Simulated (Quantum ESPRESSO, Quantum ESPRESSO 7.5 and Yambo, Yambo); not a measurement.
## CdTe (F-43m): Bethe-Salpeter spectra with Yambo

Aim: the absorption spectrum of CdTe (F-43m) with electron-hole interaction, and what each part of the kernel does.

Main program and level: Quantum ESPRESSO 7.5 and Yambo 5.3.0; PBE and many-body steps on it, plane waves.

The database entry behind the starting cell differs from later determinations by our own check (an axis about 1.1 % short against later determinations), so it need not match the best structure at ambient conditions.

## (1) The starting structure

It takes space group F-43m (No. 216, cubic). The conventional cell has a = 6.410 Å, b = 6.410 Å, c = 6.410 Å, α = 90.00°, β = 90.00°, γ = 90.00°. Nearest to Cd lie 4 Te at 2.78 Å. Nearest to Te lie 4 Cd at 2.78 Å. Farther neighbours and most contacts between anions are not listed.

The cell and positions come from the Crystallography Open Database and are kept as given unless a step says otherwise. Spin-orbit coupling is left out unless a step names it.

## (2) Empty states on the mesh, 4×4×4 mesh, 171 bands

This step: Quantum ESPRESSO 7.5; DFT, PBE, plane waves, norm-conserving pseudopotentials.

The sums over transitions need many empty states on a uniform mesh; this step solves for them.

pw.in reads:

```
&control
  calculation = 'nscf'
  prefix = 'x'
  outdir = 'o'
  pseudo_dir = 'pseudo'
/
&system
  ibrav = 0
  nat = 2
  ntyp = 2
  ecutwfc = 94.0
  nbnd = 171
  force_symmorphic = .true.
/
&electrons
  conv_thr = 1e-9
  electron_maxstep = 80
  diago_full_acc = .true.
  diago_thr_init = 5e-6
/
ATOMIC_SPECIES
  Cd 112.41 Cd.upf
  Te 127.6 Te.upf
CELL_PARAMETERS angstrom
  -0.0000000000 3.2050000000 3.2050000000
  3.2050000000 -0.0000000000 3.2050000000
  3.2050000000 3.2050000000 -0.0000000000
ATOMIC_POSITIONS crystal
  Cd 0.0000000000 0.0000000000 0.0000000000
  Te 0.2500000000 0.2500000000 0.2500000000
K_POINTS automatic
  4 4 4 0 0 0
```

The run is started by

```sh
$ OMP_NUM_THREADS=1 mpirun -n 4 pw.x -nk 4 -in pw.in > pw.out
```

The program printed:

```text
Program PWSCF v.7.5 starts

     This program is part of the open-source Quantum ESPRESSO suite
     for quantum simulation of materials; please cite
         "P. Giannozzi et al., J. Phys.:Condens. Matter 21 395502 (2009);
         "P. Giannozzi et al., J. Phys.:Condens. Matter 29 465901 (2017);
         "P. Giannozzi et al., J. Chem. Phys. 152 154105 (2020);
     in publications or presentations arising from this work. More details at

     Atomic positions and unit cell read from directory:
     o/x.save/

     Message from routine setup:
[...]
51.3289  52.1754  52.1754  52.7019  54.1226  54.1226  55.0769  55.3052
     [... 10 further rows ...]
    95.7881  96.1819  96.1819  97.0334  97.3389  97.9949  97.9949  98.6990
    98.8234  98.8234  99.0478

          k = 0.3536 0.0000 0.0000 (  6843 PWs)   bands (ev):

     [... further k-points ...]

     highest occupied, lowest unoccupied level (ev):     8.7674    9.6374

     XML data file, pseudopotentials, collected wavefunctions

=------------------------------------------------------------------------------=
   JOB DONE.
=------------------------------------------------------------------------------=
```

The job ended after 30 s (4 MPI ranks of Arm Neoverse V1, shared host; peak memory 0.62 GiB).

Numbers from this step:

* gap: 0.8701 eV
* k of the valence top: 0, 0, 0
* k of the conduction bottom: 0, 0, 0
* least direct gap: 0.8701 eV
* k points computed: 8
* lowest point of the top converged band, above the valence top: 89.9546 eV

On this mesh the gap is 0.870 eV.

The density comes from a self-consistent run that is not shown.

## (3) Conversion and set-up

This step: Yambo 5.3.0; conversion and set-up on PBE, plane waves, norm-conserving pseudopotentials.

The states are converted to the many-body program's format and the q mesh is built.

The run is started by

```sh
$ (cd o/x.save; p2y > p2y.log; mv SAVE ../..); yambo > setup.log
```

The program printed:

```text
 Yambo, version 5.3.0

 [02] CORE Variables Setup
 =========================

  [02.01] Unit cells
  ==================

  Cell kind             :  FCC
  Atoms in the cell     :  Cd  Te
  number of Cd atoms    :  1
  number of Te atoms    :  1

  List of atomic masses
  Mass of Cd    :  112.4100
  Mass of Te    :  127.6000

  List of atomic coordinates    : [cc]
  Cd1       :  0.000000  0.000000  0.000000  order 1
  Te1       :  3.028286  3.028286  3.028286  order 2

  Alat factors          :  6.056572  6.056572  6.056572 [a.u.]
  Direct lattice volume :  444.3352 [a.u.]
[...]
==========================================

 IBZ Q-points                                      :   8
 BZ  Q-points                                      :   64

 K/Q-points units:
 rlu = crystal or reduced units; cc = cartesian coordinates; iku = interal k-units

 Q [1]          [rlu]:  0.000000  0.000000  0.000000
 Q [2]          [rlu]: -0.91950E-18 -0.91950E-18  0.25000
 Q [3]          [rlu]:  0.18390E-17  0.18390E-17 -0.50000
[...]
Q [7]          [rlu]: -0.18782E-16 -0.50000     -0.50000
 Q [8]          [rlu]:  0.250000 -0.500000 -0.250000

  [03.01] X indexes
  =================

   [03.01.01] Sigma indexes
   ========================

 [06] Game Over & Game summary
```

## (4) Screening and self-energy, 4×4×4 mesh, 171 bands, screening to 197.3 eV

G0W0 replaces the xc potential by the self-energy, built once from these orbitals. Only a window of levels is corrected, while the sums run over the empty bands that the input names.

This step: G0W0 on PBE, plane waves, norm-conserving pseudopotentials.

gw1.in reads:

```
HF_and_locXC
gw0
dyson
ppa
em1d
rim_cut
RandQpts= 1000000
RandGvec= 1 RL
EXXRLvcs= 94 Ry
VXCRLvcs= 376 Ry
Chimod= "HARTREE"
% BndsRnXp
 1 | 171 |
%
NGsBlkXp= 14.5 Ry
% LongDrXp
 1 | 1 | 1 |
%
% GbndRnge
 1 | 171 |
%
DysSolver= "n"
ExtendOut
PPAPntXp= 27.21138 eV
% QPkrange
 1 | 8 | 20 | 27 |
%
```

The run is started by

```sh
$ OMP_NUM_THREADS=1 mpirun -n 4 yambo -F gw1.in -J gw1 -C gw1 > gw1.log
```

The program printed:

```text
 Yambo, version 5.3.0

 [02] CORE Variables Setup
 =========================

  [... cell, symmetries and grids as in the set-up ...]

  [02.05] Energies & Occupations
  ==============================

  [X] === General ===
  [X] Electronic Temperature                        :  0.000000  0.000000 [eV K]
  [X] Bosonic    Temperature                        :  0.000000  0.000000 [eV K]
  [X] Finite Temperature mode                       : no
  [X] El. density                                   :  0.66825E+24 [cm-3]
[...]
Sx RL components                                 :   6879

   QP @ state[ 1 ] K range                          :   1   8
   QP @ state[ 1 ] b range                          :  20  27
   GF energies kind                                 : Perdew, Burke & Ernzerhof(X)+Perdew, Burke & Ernzerhof(C)
   GF WF`s kind                                     : Perdew, Burke & Ernzerhof(X)+Perdew, Burke & Ernzerhof(C)
   Xs energies kind                                 : Perdew, Burke & Ernzerhof(X)+Perdew, Burke & Ernzerhof(C)
   Xs WF`s kind                                     : Perdew, Burke & Ernzerhof(X)+Perdew, Burke & Ernzerhof(C)

 [11] Game Over & Game summary
```

This step gave:

```yaml
g0w0_gap_on_the_mesh: 1.671 eV
starting_gap_on_the_mesh: 0.8701 eV
k_of_the_valence_top: 0, 0, 0
k_of_the_conduction_bottom: 0, 0, 0
least_direct_g0w0_gap_on_the_computed_points: 1.671 eV
```

The gap on the mesh goes from 0.87 eV to 1.67 eV, a correction of +0.80 eV.

The gap opens by 0.801 eV; the next steps shift the empty bands rigidly by 0.801 eV.

## (5) Excitons

Optical absorption needs the electron-hole interaction, solved here in a basis of vertical transitions on the mesh.

This step: Bethe-Salpeter equation on PBE with a scissors shift, plane waves, norm-conserving pseudopotentials.

bse3.in reads:

```
optics
bss
bse
em1s
dipoles
rim_cut
RandQpts= 1000000
RandGvec= 1 RL
Chimod= "HARTREE"
BSKmod= "SEX"
BSEmod= "resonant"
BSSmod= "d"
BSENGexx= 30 Ry
BSENGBlk= 6 Ry
% BSEQptR
 1 | 1 |
%
% BSEBands
 20 | 27 |
%
% BEnRange
 0 | 7 | eV
%
% BDmRange
 0.1 | 0.1 | eV
%
BEnSteps= 141
% BLongDir
 1 | 0 | 0 |
%
% BndsRnXs
 1 | 91 |
%
NGsBlkXs= 6 Ry
% LongDrXs
 1 | 1 | 1 |
%
% KfnQP_E
 0.801 | 1.0 | 1.0 |
%
WRbsWF
```

The run is started by

```sh
$ OMP_NUM_THREADS=1 mpirun -n 4 yambo -F bse3.in -J bse3 -C bse3 > bse3.log
```

The program printed:

```text
 Yambo, version 5.3.0

 [02] CORE Variables Setup
 =========================

  [... cell, symmetries and grids as in the set-up ...]

  [02.05] Energies & Occupations
  ==============================

  [X] === General ===
  [X] Electronic Temperature                        :  0.000000  0.000000 [eV K]
  [X] Bosonic    Temperature                        :  0.000000  0.000000 [eV K]
  [X] Finite Temperature mode                       : no
  [X] El. density                                   :  0.66825E+24 [cm-3]
  [X] Fermi Level                                   :  8.767355 [eV]

  [X] === Gaps and Widths ===
  [X] Conduction Band Min                           :  0.870059 [eV]
  [X] Valence Band Max                              :  0.000000 [eV]
  [X] Filled Bands                                  :  22
  [X] Empty Bands                                   :   23  171
  [X] Direct Gap                                    :  0.870059 [eV]
  [X] Direct Gap localized at k                     :  1
  [X] Indirect Gap                                  :  0.870059 [eV]
  [X] Indirect Gap between kpts                     :  1  1
  [X] Last valence band width                       :  2.333765 [eV]
  [X] 1st conduction band width                     :  3.502416 [eV]

 [03] Transferred momenta grid and indexing
 ==========================================

 [BZ sampling] Q-grid is User defined and/or read from the database

 IBZ Q-points                                      :   8
 BZ  Q-points                                      :   64

 K/Q-points units:
 rlu = crystal or reduced units; cc = cartesian coordinates; iku = interal k-units

 Q [1]          [rlu]:  0.000000  0.000000  0.000000
 Q [2]          [rlu]: -0.91950E-18 -0.91950E-18  0.25000
 Q [3]          [rlu]:  0.18390E-17  0.18390E-17 -0.50000
 Q [4]          [rlu]:  0.93911E-17  0.25000      0.25000
 Q [5]          [rlu]:  0.54592E-16  0.25000      0.50000
 Q [6]          [rlu]:  0.18390E-17  0.25000     -0.25000
 Q [7]          [rlu]: -0.18782E-16 -0.50000     -0.50000
 Q [8]          [rlu]:  0.250000 -0.500000 -0.250000

  [03.01] X + BSE indexes
  =======================

   [03.01.01] Sigma indexes
   ========================

 [04] Coloumb potential Random Integration (RIM)
 ===============================================

  [04.01] RIM initialization
  ==========================

  * Diagonal components only detected *

  8 x (sBL volume)        :  0.069781 [a.u.]
  sBZ random points       :  1000000
  Points outside the sBZ  :   7999624
  RL volume               :  0.558250 [a.u.]
  Integrated volume       :  0.558276 [a.u.]

  [04.02] RIM integrals
  =====================

  Gamma point sphere radius             :  0.074679 [a.u.]
  Points outside the sphere             :   799635
  [Int_sBZ(q=0) 1/q^2]*(Vol_sBZ)^(-1/3) =:  7.763403
                                 should be <:  7.795600

  Summary of Coulomb integrals for non-metallic bands |Q|[au] RIM/Bare

  Q [1] 0.100000E-4 0.995870 * Q [2] 0.224607 1.063761
  Q [4] 0.259354 1.062979 * Q [6] 0.366782 1.026387
  Q [5] 0.430090 1.018651 * Q [3] 0.449214 1.016906
  Q [7] 0.518708 1.013309 * Q [8] 0.579933 1.010246

 [05] External/Internal QP corrections
 =====================================

 [QP_apply] Action to be applied: USER defined scissor

  [05.01]  QP corrections report
  ==============================

  [K+QP] === General ===
  [K+QP] Electronic Temperature                     :  0.000000  0.000000 [eV K]
  [K+QP] Bosonic    Temperature                     :  0.000000  0.000000 [eV K]
  [K+QP] Finite Temperature mode                    : no
  [K+QP] El. density                                :  0.66825E+24 [cm-3]
  [K+QP] Fermi Level                                :  0.000000 [eV]

  [K+QP] === Gaps and Widths ===
  [K+QP] Conduction Band Min                        :  1.671059 [eV]
  [K+QP] Valence Band Max                           :  0.000000 [eV]
  [K+QP] Filled Bands                               :  22
  [K+QP] Empty Bands                                :   23  171
  [K+QP] Direct Gap                                 :  1.671059 [eV]
  [K+QP] Direct Gap localized at k                  :  1
  [K+QP] Indirect Gap                               :  1.671059 [eV]
  [K+QP] Indirect Gap between kpts                  :  1  1
  [K+QP] Last valence band width                    :  2.333765 [eV]
  [K+QP] 1st conduction band width                  :  3.502416 [eV]

  [coarse-grid] Minimum Bare Gap        [ev]:  0.870059
  [coarse-grid] Minimum Gap Correction  [ev]:  0.801000

  Eqp @ K [1]
  -158.7964 -108.8240 -108.8240 -108.8240 -102.2587  -63.3139  -63.3139  -63.3139
  -36.10317 -36.10317 -36.10317 -36.09420 -36.09420 -11.36809  -8.39856  -8.39856
   -8.3986      -8.1134      -8.1134     -0.35573E-09 -0.18909E-09   0.0000       1.6711       5.3977
    5.39769   5.39769   8.30529  10.33812  10.33812  10.88558  10.88558  10.88558
   13.42755  19.90870  19.90870  19.90870  22.72813  22.72813  22.72813  23.79561
   23.79561  23.79561  24.46776  24.46776  26.67720  27.64085  27.64085  27.64085
  Eqp @ K [2]
[...]
Eqp @ K [3]
[...]
Eqp @ K [4]
[...]
Eqp @ K [5]
[...]
[... 2 further k-points ...]
  Eqp @ K [8]
[...]
6.41215   7.10374  10.65209  12.21012  12.24228  12.53523  14.61621  15.71178
   15.98580  16.13131  17.17191  18.01737  18.26157  20.02881  20.72068  21.26093
   21.73267  22.23134  22.75002  22.90779  23.30895  24.33886  27.65212  27.79845

 [06] Dipoles
 ============

  [06.01] Setup: observables and procedures
  =========================================

  [WARNING] [r,Vnl^pseudo] included in position and velocity dipoles.

  [WARNING] In case H contains other non local terms, these are neglected

 [07] Static Dielectric Matrix
 =============================

 [WR./bse3//ndb.em1s]------------------------------------------------------------
  Brillouin Zone Q/K grids (IBZ/BZ)                :    8   64    8   64
  RL vectors                                       :   8099 [WF]
  Coulomb cutoff potential                         : none
  Electronic Temperature                           :  0.000000 [K]
  Bosonic    Temperature                           :  0.000000 [K]
  Static diel. fun.  energies                      : Perdew, Burke & Ernzerhof(X)+Perdew, Burke & Ernzerhof(C)
  wavefunctions                                    : Perdew, Burke & Ernzerhof(X)+Perdew, Burke & Ernzerhof(C)
  Global Gauge                                     : length
  X matrix size                                    :  137
  X band range                                     :    1   91
  X e/h energy range                               : -1.000000 -1.000000 [eV]
  X Time ordering                                  : T
  X Hxc Kernel                                     : HARTREE
  X Drude frequency                                :  0.000000  0.000000
  X poles                                          :  100.0000 [o/o]
  RL vectors in the sum                            :   8099
  [r,Vnl] included                                 : yes
  Field direction                                  :  0.577350E-5  0.577350E-5  0.577350E-5
  BZ energy Double Grid                            : no
  BZ energy DbGd points                            : 0
  BZ Q point size factor                           : -1.000000
  X Optical Averaged directions                    : none

 [08] Bethe Salpeter Equation driver
 ===================================

  [08.01] Bethe Salpeter Equation @q1
  ===================================

   [08.01.01] Transition pre-analysis @q1
   ======================================

   [08.01.02] Transition Groups build-up @q1
   =========================================

   [BSK] Transition groups (total):  16
   [BSK] Size (resonant):   960
   [BSK]         (total):   960
   [BSK] N. of matrices :  1

   [08.01.03] Loading Dipoles @q1
   ==============================

   [08.01.04] Independent Particles properties @q1
   ===============================================

   ==========================================================

   [BSE] Exchange components :  1291
   [BSE] Correlation components :   137   459

    [08.01.05.01] Screened interaction header I/O
    =============================================

    [08.01.05.02] Main kernel loop
    ==============================

    [08.01.05.03] Wave-Function Phases
    ==================================

    [BSE] WF phases found       :  54.49219 [o/o]

   [08.01.06] BSE solver(s) @q1
   ============================

   [08.01.07] Diago Solver @q1
   ===========================

 [11] Game Over & Game summary
```

Numbers from this step:

```yaml
transitions_in_the_window: 960
direct_gap_of_the_transition_levels: 1.671 eV
lowest_state: 1.569 eV
first_strong_exciton_over_a_fiftieth_of_the_strongest_listed: 1.569 eV
binding_of_the_lowest_state_below_the_direct_gap: 0.1017 eV
coulomb_term_of_one_mesh_cell: 0.1201 eV
```

The binding is 0.85 times the screened Coulomb term of one mesh cell (0.12 eV), so it is not shown settled.

The lowest state lies at 1.569 eV, 0.102 eV under the direct gap.

Lines within 3 meV are set at the lowest of them, and the highest group, which the list may cut short, is left out. Exciton lines, with heights relative to the strongest:

```csv
position (eV),lines merged,"strength, relative"
1.569,3,100
3.108,3,94
3.178,3,0.0
3.201,2,0.0
3.226,8,0.5
```

The ε₂ has structure finer than the step of the table below, so its rows give means over 0.25 eV, whole bins alone (the curve runs from 0 to 7 eV). Peaks (eV: height): BSE 1.550: 60.0, 3.100: 58.9, 4.700: 37.7, 6.350: 10.1; no electron-hole interaction 1.650: 50.0, 3.300: 41.8, 4.900: 27.5, 5.250: 43.4, 6.450: 13.1.

Field along x; broadening 0.1 eV; transition window only. Limits: finite bands, cutoff and mesh; no spin-orbit coupling; exciton not shown settled in the k mesh. ε₂ against photon energy; means over each step:

```csv
photon energy (eV),BSE,no electron-hole interaction
0.25,0.473,0.357
0.50,0.681,0.495
0.75,1.10,0.751
1.00,2.15,1.33
1.25,6.72,3.25
1.50,39.0,17.7
1.75,19.7,31.6
2.00,4.09,5.51
2.25,2.32,2.15
2.50,2.54,1.67
2.75,5.55,2.19
3.00,31.4,5.57
3.25,27.4,28.4
3.50,7.50,23.1
3.75,2.63,5.17
4.00,2.01,2.25
4.25,2.83,2.00
4.50,9.83,3.27
4.75,29.2,13.6
5.00,18.8,21.3
5.25,10.2,33.9
5.50,4.17,14.3
5.75,2.41,3.99
6.00,2.38,2.75
6.25,6.36,5.47
6.50,5.41,9.34
6.75,5.43,7.37
```

(Continued in part 2 of 3.)

[Paths, hosts, dates, memory and timing lines, banners, echoed tables and standing remarks are left out of the program output.]

[Logs are printed without paths, hosts, clocks, repeated set-up lines and the standing remarks that a program may print on its own settings, such as how far it seeks lower states.]

[Runs of the session that timed out or met a known fault of the program may be left out.]

[Hosts, paths, dates, database ids (printed as entryN), source tags and the programs' standing remarks are cut or masked in the printed files.]
